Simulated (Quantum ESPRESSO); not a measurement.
Computed results, one entry a study.

CuCl (Nantokite): zone-centre phonons. Symmetry: F-43m, No. 216, cubic system. The conventional cell has a = 5.207 Å, b = 5.207 Å, c = 5.207 Å, α = 90.00°, β = 90.00°, γ = 90.00°. Nearest to Cu lie 4 Cl at 2.25 Å. Nearest to Cl lie 4 Cu at 2.25 Å. Farther neighbours and most contacts between anions are not listed. The calculation used DFT LDA, scalar-relativistic, plane waves, PseudoDojo norm-conserving pseudopotentials in Quantum ESPRESSO 7.5, with cutoff 92 Ry, 10×10×10 k-mesh, fixed occupations, response threshold 1.00e-18, field response on, q point (0, 0, 0) in one of its runs. The space group after relaxation is F-43m and the gap on the k-mesh is 0.620 eV. The highest optical zone-centre mode (no LO-TO term) is 191.4 cm⁻¹. The highest mode moved by the LO-TO term (probably not converged in the k mesh) is 218.1 cm⁻¹. The largest Born charge in size (third of the trace) (probably not converged in the k mesh) is 1.04 e and the mean static dielectric constant (probably not converged in the k mesh) is 7.91. The imaginary optical modes at the zone centre (no q mesh in this session) are none. At the LDA level the optical modes of CuCl (Nantokite) at the zone centre (no LO-TO term) lie at 191 cm⁻¹. Along the directions run, the highest mode that the macroscopic field moves lies at 218 cm⁻¹. The database entry behind the starting cell differs from later determinations by our own check (0.1 to 0.3 % short, probably kX units). In doubt: a PseudoDojo file used here is known to give poor structures and forces, which bears on pressures, cells, forces and phonons. The field response is not converged in its k mesh. ε∞, the Born charges and what follows from them are probably not converged in the k mesh. Left out of this account: PBE with PseudoDojo NC, since it is gradient-corrected and no frozen-mode check or second program bears its response out; PBEsol with PseudoDojo NC, since it is gradient-corrected and no frozen-mode check or second program bears its response out. What is said of the levels holds for those shown. These are harmonic frequencies at zero temperature: anharmonic shifts and linewidths and thermal expansion are left out.

```xyz
2
Lattice="0.0000 2.6037 2.6037 2.6037 0.0000 2.6037 2.6037 2.6037 0.0000" Properties=species:S:1:pos:R:3 pbc="T T T"
Cu    0.0000    0.0000    0.0000
Cl    1.3018    1.3018    1.3018
```

Wall times in the study that this comes from, which may hold more runs than are used here (LDA, CuCl, 2 atoms), on shared hosts:

| program | run | k-mesh | cutoff | hardware | runs | wall time |
| --- | --- | --- | --- | --- | --- | --- |
| Quantum ESPRESSO's pw.x | SCF | 6×6×6 | 92 Ry | 4 MPI ranks of Intel Xeon at 2.50GHz (Skylake/Cascade Lake) | 1 | 18 s |
| Quantum ESPRESSO's pw.x | cell relaxation | 10×10×10 | 110 Ry | 4 MPI ranks of Intel Xeon at 2.50GHz (Skylake/Cascade Lake) | 1 | 7.6 min |
| Quantum ESPRESSO's pw.x | SCF | 10×10×10 | 92 Ry | 4 MPI ranks of Intel Xeon at 2.50GHz (Skylake/Cascade Lake) | 1 | 47 s |
| Quantum ESPRESSO's ph.x | phonons by linear response | 10×10×10 | 92 Ry | 4 MPI ranks of Intel Xeon at 2.50GHz (Skylake/Cascade Lake) | 1 | 22 min |
| Quantum ESPRESSO's dynmat.x | zone-centre modes, IR and Raman | 10×10×10 | 92 Ry | 1 thread of Intel Xeon at 2.50GHz (Skylake/Cascade Lake) | 2 | 0.9 to 0.97 s each |

Each time is that of one step. Some steps read the files of earlier runs, which need not all be listed here.

[Host names and launcher messages were left out of these logs when they were recorded.]

[Logs are printed without paths, hosts, clocks, repeated set-up lines and the standing remarks that a program may print on its own settings, such as how far it seeks lower states.]

[Hosts, paths, dates, database ids (printed as entryN), source tags and the programs' standing remarks are cut or masked in the printed files.]
